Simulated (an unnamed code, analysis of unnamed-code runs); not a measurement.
# Does V_P go to the (001) surface of SrCd2P2?, part 2 of 3

Question: does neutral V_P prefer the (001) surface of SrCd2P2 or the inside, and by how much? The same defect is put at one site in each of several layers from the top towards the middle of one slab. Model: a cell of 40 host atoms with 1 P taken out.

unnamed code; plane-wave PAW DFT, PBE and LDA; a slab with vacuum, neutral defects.

So far. Step 2 (The clean slab): On a dense mesh the slab's energy differs by 17 meV an atom, so the supercells take one more k-point along each vector. Step 3 (Does the supercell reconstruct?): Atoms end at most 0.03 Å from the small cell's positions, so the small cell's structure is at least a local minimum.

## 4. The defect, layer by layer

Level of this step: plane-wave PAW DFT, PBE, periodic cell with vacuum; relaxation of a neutral defect in a slab (unnamed code).

Each layer's defect is relaxed from random displacements. Layer 1 is shown in full.

Input file layer1_M1.relax/input.yaml:

```yaml
crystal:
  lattice:
    - [8.719044, 0.0, 0.0]
    - [4.359522, 7.550914, 0.0]
    - [0.0, 0.0, 26.0]
  atoms:
    - { symbol: Sr, position: [-0.00065603, 0.00108034, 0.35917452] }
    - { symbol: Sr, position: [-0.00018523, 0.00056175, 0.64118247] }
    - { symbol: Cd, position: [0.16607952, 0.16769577, 0.26263988] }
    - { symbol: Cd, position: [0.33272205, 0.33443283, 0.4620272] }
    - { symbol: Cd, position: [0.16630849, 0.16753716, 0.53833305] }
    - { symbol: Cd, position: [0.33311723, 0.33404912, 0.73768854] }
    - { symbol: P, position: [0.33260208, 0.33449307, 0.28418805] }
    - { symbol: P, position: [0.16607661, 0.16770598, 0.43043578] }
    - { symbol: P, position: [0.33297062, 0.33419159, 0.56987898] }
    - { symbol: P, position: [0.16659958, 0.16723158, 0.7161846] }
    - { symbol: Sr, position: [-0.00076175, 0.50106878, 0.35915874] }
    - { symbol: Sr, position: [-0.00023934, 0.50074943, 0.6411906] }
    - { symbol: Cd, position: [0.16586554, 0.66780929, 0.26265474] }
    - { symbol: Cd, position: [0.33265427, 0.83440775, 0.46202377] }
    - { symbol: Cd, position: [0.16619478, 0.66762014, 0.53832492] }
    - { symbol: Cd, position: [0.33323713, 0.83387913, 0.7376764] }
    - { symbol: P, position: [0.33266729, 0.83439502, 0.28408429] }
    - { symbol: P, position: [0.16598798, 0.66770831, 0.43043743] }
    - { symbol: P, position: [0.33298296, 0.83412064, 0.56989237] }
    - { symbol: P, position: [0.16637276, 0.66738093, 0.71619089] }
    - { symbol: Sr, position: [0.49936377, 0.0009729, 0.35917994] }
    - { symbol: Sr, position: [0.4997141, 0.00070291, 0.64113285] }
    - { symbol: Cd, position: [0.66590543, 0.1679414, 0.26267134] }
    - { symbol: Cd, position: [0.83282932, 0.33406481, 0.46201233] }
    - { symbol: Cd, position: [0.66636299, 0.16727837, 0.5383413] }
    - { symbol: Cd, position: [0.83331085, 0.33386475, 0.73768059] }
    - { symbol: P, position: [0.83271084, 0.33447906, 0.28411323] }
    - { symbol: P, position: [0.66606937, 0.16750736, 0.43047105] }
    - { symbol: P, position: [0.83305577, 0.33393618, 0.56992306] }
    - { symbol: Sr, position: [0.49937423, 0.50107156, 0.35919093] }
    - { symbol: Sr, position: [0.49972891, 0.50066643, 0.6411657] }
    - { symbol: Cd, position: [0.66599082, 0.6677977, 0.26261676] }
    - { symbol: Cd, position: [0.83271458, 0.83410466, 0.46202176] }
    - { symbol: Cd, position: [0.66634335, 0.66718324, 0.53834424] }
    - { symbol: Cd, position: [0.83294708, 0.83409797, 0.73768253] }
    - { symbol: P, position: [0.83254735, 0.83456732, 0.28412587] }
    - { symbol: P, position: [0.66603573, 0.66752802, 0.43048519] }
    - { symbol: P, position: [0.83295437, 0.83399183, 0.56990211] }
    - { symbol: P, position: [0.66652188, 0.66722175, 0.71616846] }
basis:
  ecutwfc: 420
  xc_grid: 2
hamiltonian:
  xc: pbe
kpoints:
  mp_grid: { grid: [3, 3, 1] }
magnetization:
  spin_polarized: true
  initial_magnetization: 1
  spin_locking: { lock_magnetization: hard }
scf:
  occupations: { method: fermi_dirac, width: 0.01 }
  max_iter: 100
output:
  forces: true
relax:
  f_tol: 0.03
  max_steps: 90
  random_displacement: { amplitude: 0.05, seed: 9757 }
```

Started as:

```sh
$ dft run input.yaml --threads 4 --pin off --max-ram 18841MiB --backend cpu --events-out ev --progress --plain --runs-dir out
```

Numbers of over 12 decimals in the logs are rounded to 6 here.

Log:

```text
[...]
Crystal: 39 atoms, lattice volume = 1711.756 Å³
Basis set: ecut = 420 eV, 33549 PW (Γ), exchange–correlation on 120×120×360 points (8 copies of the dense FFT grid, shifted against one another)
Bands: 286, of which v1, the nominal top of the filled ones, is band 238 counted from 1 (237 counted from 0)
Symmetry: 1 space group operations
k-points: 5 of 9 (time reversal used)
[...]
Starting moments: Σ|m| = 1 μB on 39 of 39 sites
[...]
SCF iter   1: F=—  HF=-171793.307594 eV  |F-HF|=—  |Δ(HF+E_count)|=         —  Δρ=1.61e-2 (↑1.61e-2 ↓1.56e-2)  dr2=5.67e1  dr2_m=1.44e-2  M=1.000 μB ∫|m|=1.000 μB  β_m=0.30  ethr=3.10e-3  ⟨swp⟩=10.6  Hψ=15218  notcnv=0  defer=234
[...]
spin=Collinear: Resta preconditioning applied to the charge; magnetization (m = ρ↑ − ρ↓) channel mixes plain (no charge-response kernel on spin).
SCF iter   2: F=—  HF=-171782.315504 eV  |F-HF|=—  |Δ(HF+E_count)|=    1.10e1  Δρ=8.86e-3 (↑8.86e-3 ↓8.75e-3)  dr2=1.53e1  dr2_m=1.08e-2  M=1.000 μB ∫|m|=1.003 μB  β_m=0.46  ethr=3.10e-3  ⟨swp⟩=3.0  Hψ=4409  notcnv=0  defer=402
[...]
SCF iter  11: F=-171778.770453 eV  HF=-171778.770453 eV  |F-HF|=2.34e-8  |Δ(HF+E_count)|=   4.37e-6  Δρ=3.54e-6 (↑3.17e-6 ↓3.54e-6)  dr2=1.00e-6  dr2_m=2.90e-8  M=1.000 μB ∫|m|=1.019 μB  ethr=1.39e-9  ⟨swp⟩=4.0  Hψ=6320  notcnv=0
SCF 1 converged in 11 iterations: F = -171778.770453 eV  dr2 = 1.00e-6
[...]
relax step   1: F+E_penalty+E_count = -171778.77045295 eV  Δ(F+E_penalty+E_count) = +0.000e0 eV  max|allowed force component| = 4.219e-1 eV/Å  Δτ_max = 0.0000 Å  (11 SCF iters, dr2 threshold 2.25e-5 eV, accepted)
[...]
relax step   2: F+E_penalty+E_count = -171779.01061258 eV  Δ(F+E_penalty+E_count) = -2.402e-1 eV  max|allowed force component| = 3.342e-1 eV/Å  Δτ_max = 0.1808 Å  (7 SCF iters, dr2 threshold 1.11e-5 eV, accepted)
[...]
relax step   4: F+E_penalty+E_count = -171779.08618784 eV  Δ(F+E_penalty+E_count) = -6.542e-2 eV  max|allowed force component| = 4.248e-2 eV/Å  Δτ_max = 0.1703 Å  (6 SCF iters, dr2 threshold 5.33e-5 eV, accepted)
[...]
relax step   6: F+E_penalty+E_count = -171779.08844797 eV  Δ(F+E_penalty+E_count) = -2.257e-3 eV  max|allowed force component| = 1.414e-2 eV/Å  Δτ_max = 0.0169 Å  (8 SCF iters, accepted)
SCF converged after 8 iterations
Stability checked in part: among states of this total moment the steps that led to this state did not find it unstable. No probe was made; neither looks for a lower state of another moment (fixed_total_moment; see scf.lower_state_search)
Magnetization: 1.0000 μB (238.0000 up, 237.0000 down)
Absolute magnetization: 1.0266 μB (∫|ρ↑−ρ↓|, with the PAW one-centre terms)
[...]
Per-site moments (μB) at R_I (Å): [(0.00101251, 1.290886), (0.016089, 1.261138), (0.00174921, 1.063877), [... 36 left out ...]
Free energy (F): -171779.088448 eV
[...]
Internal energy: -171779.088405 eV  (E = F + TS)
E sigma→0 (E₀):  -171779.088427 eV
Entropy (-TS):   -0.000043 eV (-0.001 meV/atom)
Fermi energy:    3.905423 (↑ 4.183439, ↓ 3.483195) eV
[...]
--- Forces (eV/Å), atoms counted from 1 ---
  atom   1  Sr     0.00078154     0.00215846     0.00900655
  atom   2  Sr    -0.00473894     0.00497287     0.00797002
  atom   3  Cd     0.00024209     0.00160714    -0.00452041
  atom   4  Cd    -0.00051637    -0.00078550     0.00637778
  atom   5  Cd    -0.00096998    -0.00102974     0.00746032
  atom   6  Cd     0.00586015    -0.00444580    -0.00462459
  atom   7  P      0.00040021     0.00189142    -0.00711032
  atom   8  P     -0.00011883    -0.00070364    -0.01096150
  atom   9  P      0.00018929     0.00039922    -0.00661877
  atom  10  P      0.00323189     0.00106044    -0.00305483
  atom  11  Sr    -0.00004164    -0.00285751     0.01108244
  atom  12  Sr     0.00142142    -0.00129156     0.00920206
  atom  13  Cd     0.00143979    -0.00239641     0.00412115
  atom  14  Cd    -0.00005998     0.00058563     0.00381438
[...]
atom  35  Cd     0.00086085    -0.00377611    -0.00548356
  atom  36  P     -0.00022016    -0.00173377    -0.01270144
  atom  37  P     -0.00113177     0.00040839    -0.00724425
  atom  38  P     -0.00182083     0.00038898    -0.00604666
  atom  39  P     -0.00390674    -0.00351309    -0.00548557
  max |Σ_I F_I| component: 3.05e-5 eV/Å
--- Relaxed structure (6 steps of the walk, 6 accepted, 0 SCFs on fresh bases) ---
  F+E_penalty+E_count = -171779.08844797 eV   max|allowed force component| = 1.414e-2 eV/Å
  atoms:
    - { symbol: Sr, position: [0.000228, 0.001876, 0.359218] }
    - { symbol: Sr, position: [0.012001, -0.004136, 0.639866] }
    - { symbol: Cd, position: [0.167152, 0.168398, 0.262955] }
    - { symbol: Cd, position: [0.334785, 0.334706, 0.462178] }
    - { symbol: Cd, position: [0.165656, 0.171579, 0.538117] }
    - { symbol: Cd, position: [0.353609, 0.325009, 0.735226] }
    - { symbol: P, position: [0.333876, 0.335100, 0.284482] }
    - { symbol: P, position: [0.166843, 0.169122, 0.431013] }
    - { symbol: P, position: [0.334560, 0.334741, 0.571370] }
    - { symbol: P, position: [0.167015, 0.167529, 0.716502] }
    - { symbol: Sr, position: [0.000458, 0.501857, 0.359143] }
    - { symbol: Sr, position: [-9.28948778389227e-5, 0.502030, 0.643908] }
    - { symbol: Cd, position: [0.167069, 0.668551, 0.262805] }
    - { symbol: Cd, position: [0.333868, 0.835058, 0.461231] }
    - { symbol: Cd, position: [0.165570, 0.666844, 0.538116] }
    - { symbol: Cd, position: [0.334277, 0.834755, 0.737725] }
    - { symbol: P, position: [0.333817, 0.835115, 0.284720] }
    - { symbol: P, position: [0.166795, 0.668143, 0.430980] }
    - { symbol: P, position: [0.333912, 0.835034, 0.568544] }
    - { symbol: P, position: [0.167342, 0.668938, 0.716522] }
    - { symbol: Sr, position: [0.500644, 0.001862, 0.359209] }
    - { symbol: Sr, position: [0.494582, -0.003867, 0.639955] }
    - { symbol: Cd, position: [0.667190, 0.168348, 0.262765] }
    - { symbol: Cd, position: [0.833320, 0.334631, 0.462172] }
    - { symbol: Cd, position: [0.666981, 0.168518, 0.538803] }
    - { symbol: Cd, position: [0.821753, 0.323129, 0.735090] }
    - { symbol: P, position: [0.833747, 0.335103, 0.284504] }
    - { symbol: P, position: [0.667111, 0.168488, 0.430826] }
    - { symbol: P, position: [0.833441, 0.334585, 0.571296] }
    - { symbol: Sr, position: [0.500575, 0.501587, 0.359105] }
    - { symbol: Sr, position: [0.494767, 0.513186, 0.639944] }
    - { symbol: Cd, position: [0.667147, 0.668559, 0.262814] }
    - { symbol: Cd, position: [0.833288, 0.836103, 0.462170] }
    - { symbol: Cd, position: [0.670356, 0.666764, 0.538111] }
    - { symbol: Cd, position: [0.821892, 0.859107, 0.735103] }
    - { symbol: P, position: [0.833790, 0.835201, 0.284597] }
    - { symbol: P, position: [0.667832, 0.668088, 0.430961] }
    - { symbol: P, position: [0.833351, 0.835966, 0.571298] }
    - { symbol: P, position: [0.666851, 0.668695, 0.716623] }
```

Run time: 14 min. Hardware: 4 threads of Arm Neoverse V2, shared host; peak memory 8.9 GiB.

Relaxation path:

| step | energy less that of the first step (eV) | largest force component (eV/Å) |
| --- | --- | --- |
| 1 | 0.0000 | 0.4219 |
| 2 | -0.2402 | 0.3342 |
| 3 | -0.2503 | 0.2915 |
| 4 | -0.3157 | 0.0425 |
| 5 | -0.3157 | 0.0419 |
| 6 | -0.3180 | 0.0141 |

The atoms that moved most (Å, from the sites as typed, ahead of the random displacement, the mean shift of all atoms taken out):

```csv
atom,dx,dy,dz,length
Cd26,-0.159,-0.088,-0.067,0.194
Cd35,0.001,0.182,-0.067,0.193
Cd6,0.128,-0.075,-0.064,0.162
Sr31,0.000,0.087,-0.031,0.093
Sr2,0.074,-0.043,-0.034,0.092
Sr22,-0.076,-0.042,-0.030,0.092
Sr12,-0.005,0.002,0.071,0.071
P9,0.005,-0.003,0.039,0.040
```

The relaxed structure:

```xyz
39
Lattice="8.7190 0.0000 0.0000 4.3595 7.5509 0.0000 0.0000 0.0000 26.0000" Properties=species:S:1:pos:R:3
Sr    0.0102    0.0142    9.3397
Sr    0.0866   -0.0312   16.6365
Cd    2.1915    1.2716    6.8368
Cd    4.3782    2.5273   12.0166
Cd    2.1924    1.2956   13.9910
Cd    4.5000    2.4541   19.1159
P     4.3720    2.5303    7.3965
P     2.1920    1.2770   11.2063
P     4.3764    2.5276   14.8556
P     2.1866    1.2650   18.6290
Sr    2.1918    3.7895    9.3377
Sr    2.1878    3.7908   16.7416
Cd    4.3712    5.0482    6.8329
Cd    6.5515    6.3055   11.9920
Cd    4.3507    5.0353   13.9910
Cd    6.5537    6.3032   19.1809
P     6.5513    6.3059    7.4027
P     4.3671    5.0451   11.2055
P     6.5517    6.3053   14.7821
P     4.3753    5.0511   18.6296
Sr    4.3733    0.0141    9.3394
Sr    4.2954   -0.0292   16.6388
Cd    6.5512    1.2712    6.8319
Cd    8.7246    2.5268   12.0165
Cd    6.5501    1.2725   14.0089
Cd    8.5736    2.4399   19.1123
P     8.7304    2.5303    7.3971
P     6.5511    1.2722   11.2015
P     8.7254    2.5264   14.8537
Sr    6.5512    3.7874    9.3367
Sr    6.5511    3.8750   16.6386
Cd    8.7315    5.0482    6.8332
Cd   10.9105    6.3133   12.0164
Cd    8.7516    5.0347   13.9909
Cd   10.9114    6.4870   19.1127
P    10.9109    6.3065    7.3995
P     8.7354    5.0447   11.2050
P    10.9104    6.3123   14.8537
P     8.7295    5.0493   18.6322
```

Neighbours of the ideal centre at the end:

```
atom  distance (Å)
Cd35         2.379
Cd26         2.399
 Cd6         2.413
Sr22         3.263
 Sr2         3.279
Sr31         3.279
 P39         4.346
 P10         4.354
 P20         4.357
```

All relaxations:

```csv
layer,depth (Å),moment (μB),outcome,structures computed,largest displacement from the input (Å),time
1,0.56,1,converged,6,0.19,14 min
2,4.36,1,converged,4,0.20,10 min
```

The relaxation ends 8.2 meV an atom lower than the displaced start, with a largest force component of 0.014 eV/Å.

## 5. Energies and states

Single points on the relaxed structures give the energies, all at one sampling, and show where the defect's states lie.

Input file layer2_M1.point.pbe/input.yaml:

```yaml
crystal:
  lattice:
    - [8.719044, 0.0, 0.0]
    - [4.359522, 7.550914, 0.0]
    - [0.0, 0.0, 26.0]
  atoms:
    - { symbol: Sr, position: [-0.00214071, 0.00112934, 0.35990153] }
    - { symbol: Sr, position: [-0.00166472, 0.00106886, 0.63695844] }
[... 1 atom line left out ...]
    - { symbol: Cd, position: [0.33139716, 0.3342599, 0.46966179] }
    - { symbol: Cd, position: [0.17450045, 0.17697364, 0.53887969] }
[... 8 atom lines left out ...]
    - { symbol: Cd, position: [0.17428462, 0.64912104, 0.53879002] }
[... 6 atom lines left out ...]
    - { symbol: Sr, position: [0.50286784, -0.00781271, 0.64024617] }
[... 2 atom lines left out ...]
    - { symbol: Cd, position: [0.6457756, 0.17720828, 0.53890522] }
[... 6 atom lines left out ...]
    - { symbol: Sr, position: [0.50297144, 0.50547111, 0.64019115] }
[... 7 atom lines left out ...]
    - { symbol: P, position: [0.66519939, 0.66766745, 0.71470153] }
basis:
  ecutwfc: 420
  xc_grid: 2
hamiltonian:
  xc: pbe
kpoints:
  mp_grid: { grid: [3, 3, 1] }
magnetization:
  spin_polarized: true
  initial_magnetization: 1
  spin_locking: { lock_magnetization: hard }
scf:
  occupations: { method: fermi_dirac, width: 0.01 }
  max_iter: 100
output:
  forces: true
  eigenvalues: true
  eigenstates: { localisation: true }
  populations: true
checkpoint:
  write: "../layer2_M1.point.pbe.run"
  compress: false
  write_wavefunctions: false
  write_every: 100000
```

Log:

```text
[...]
Crystal: 39 atoms, lattice volume = 1711.756 Å³
Basis set: ecut = 420 eV, 33549 PW (Γ), exchange–correlation on 120×120×360 points (8 copies of the dense FFT grid, shifted against one another)
Bands: 286, of which v1, the nominal top of the filled ones, is band 238 counted from 1 (237 counted from 0)
Symmetry: 1 space group operations
[...]
k-points: 5 of 9 (time reversal used)
[...]
Starting moments: Σ|m| = 1 μB on 39 of 39 sites
[...]
SCF iter   1: F=—  HF=-171793.977930 eV  |F-HF|=—  |Δ(HF+E_count)|=         —  Δρ=1.61e-2 (↑1.61e-2 ↓1.57e-2)  dr2=5.68e1  dr2_m=1.38e-2  M=1.000 μB ∫|m|=1.000 μB  β_m=0.30  ethr=3.10e-3  ⟨swp⟩=11.3  Hψ=15781  notcnv=0  defer=202
[...]
SCF iter  12: F=-171779.311442 eV  HF=-171779.311442 eV  |F-HF|=1.83e-8  |Δ(HF+E_count)|=   7.74e-8  Δρ=4.26e-7 (↑4.20e-7 ↓4.26e-7)  dr2=1.89e-8  dr2_m=1.25e-10  M=1.000 μB ∫|m|=1.035 μB  ethr=2.11e-11  ⟨swp⟩=20.4  Hψ=17803  notcnv=0
SCF 1 converged in 12 iterations: F = -171779.311442 eV  dr2 = 1.89e-8
[...]
SCF converged after 12 iterations
[...]
Magnetization: 1.0000 μB (238.0000 up, 237.0000 down)
Absolute magnetization: 1.0405 μB (∫|ρ↑−ρ↓|, with the PAW one-centre terms)
[...]
Per-site moments (μB) at R_I (Å): [(0.00819398, 1.300103), (0.00202311, 1.269593), (9.919908549984175e-5, 1.062230), [... 36 left out ...]
Free energy (F): -171779.311442 eV
[...]
Internal energy: -171779.311440 eV  (E = F + TS)
E sigma→0 (E₀):  -171779.311441 eV
Entropy (-TS):   -0.000002 eV (-0.000 meV/atom)
Fermi energy:    3.911037 (↑ 4.084129, ↓ 3.559792) eV
[...]
--- Forces (eV/Å), atoms counted from 1 ---
  atom   1  Sr     0.00133228    -0.00163263     0.00214876
  atom   2  Sr     0.00082393    -0.00155889    -0.00601506
  [... 1 atom left out ...]
  atom   4  Cd     0.00047556     0.00361427    -0.00371216
  atom   5  Cd     0.00698656     0.00416676     0.00987140
  atom   6  Cd    -0.00112642     0.00039507     0.00705766
  [... 4 atoms left out ...]
  atom  11  Sr    -0.00220206     0.00089932    -0.00365256
  [... 2 atoms left out ...]
  atom  14  Cd    -0.00024088    -0.00986176     0.01308306
  [... 6 atoms left out ...]
  atom  21  Sr    -0.00087164    -0.00460240    -0.00684383
  [... 2 atoms left out ...]
  atom  24  Cd    -0.00601019     0.00371488     0.01055534
  [... 3 atoms left out ...]
  atom  28  P     -0.00067893     0.00450727     0.00934636
  [... 2 atoms left out ...]
  atom  31  Sr    -0.00014049     0.00095243    -0.00286214
  [... 6 atoms left out ...]
  atom  38  P     -0.00279389    -0.00109485     0.00445503
  [... 1 atom left out ...]
  max |Σ_I F_I| component: 3.97e-5 eV/Å
--- Band table (eV; the first three rows and the last of 10) ---
[...]
[... further k-points left out ...]
--- Löwdin populations: 39 sites ---
  site symbol       q [e]    m [muB]
     0     Sr      8.4789     0.0067
     1     Sr      8.4822     0.0032
  [... 1 atom left out ...]
     3     Cd     18.9726     0.0175
     4     Cd     19.0921     0.0980
     5     Cd     18.8697     0.0038
  [... 4 atoms left out ...]
    10     Sr      8.5435     0.0239
  [... 2 atoms left out ...]
    13     Cd     19.0908     0.0980
  [... 6 atoms left out ...]
    20     Sr      8.5435     0.0240
  [... 2 atoms left out ...]
    23     Cd     19.0927     0.0982
  [... 3 atoms left out ...]
    27      P      6.5533     0.0449
  [... 2 atoms left out ...]
    30     Sr      8.5435     0.0241
  [... 6 atoms left out ...]
    37      P      6.5533     0.0448
  [... 1 atom left out ...]
  spilling = 0.013228 (of n_electrons = 475.000000)
```

The job ended after 5.5 min (4 threads; peak memory 9.4 GiB).

(Continued in part 3 of 3.)

[Logs are printed without paths, hosts, clocks, repeated set-up lines and the standing remarks that a program may print on its own settings, such as how far it seeks lower states.]

[Hosts, paths, dates, database ids (printed as entryN), source tags and the programs' standing remarks are cut or masked in the printed files.]

[Maps of the electrostatic potential energy from the unnamed code leave out the sawtooth potential of an applied field or a dipole correction, so their vacuum need not be flat.]
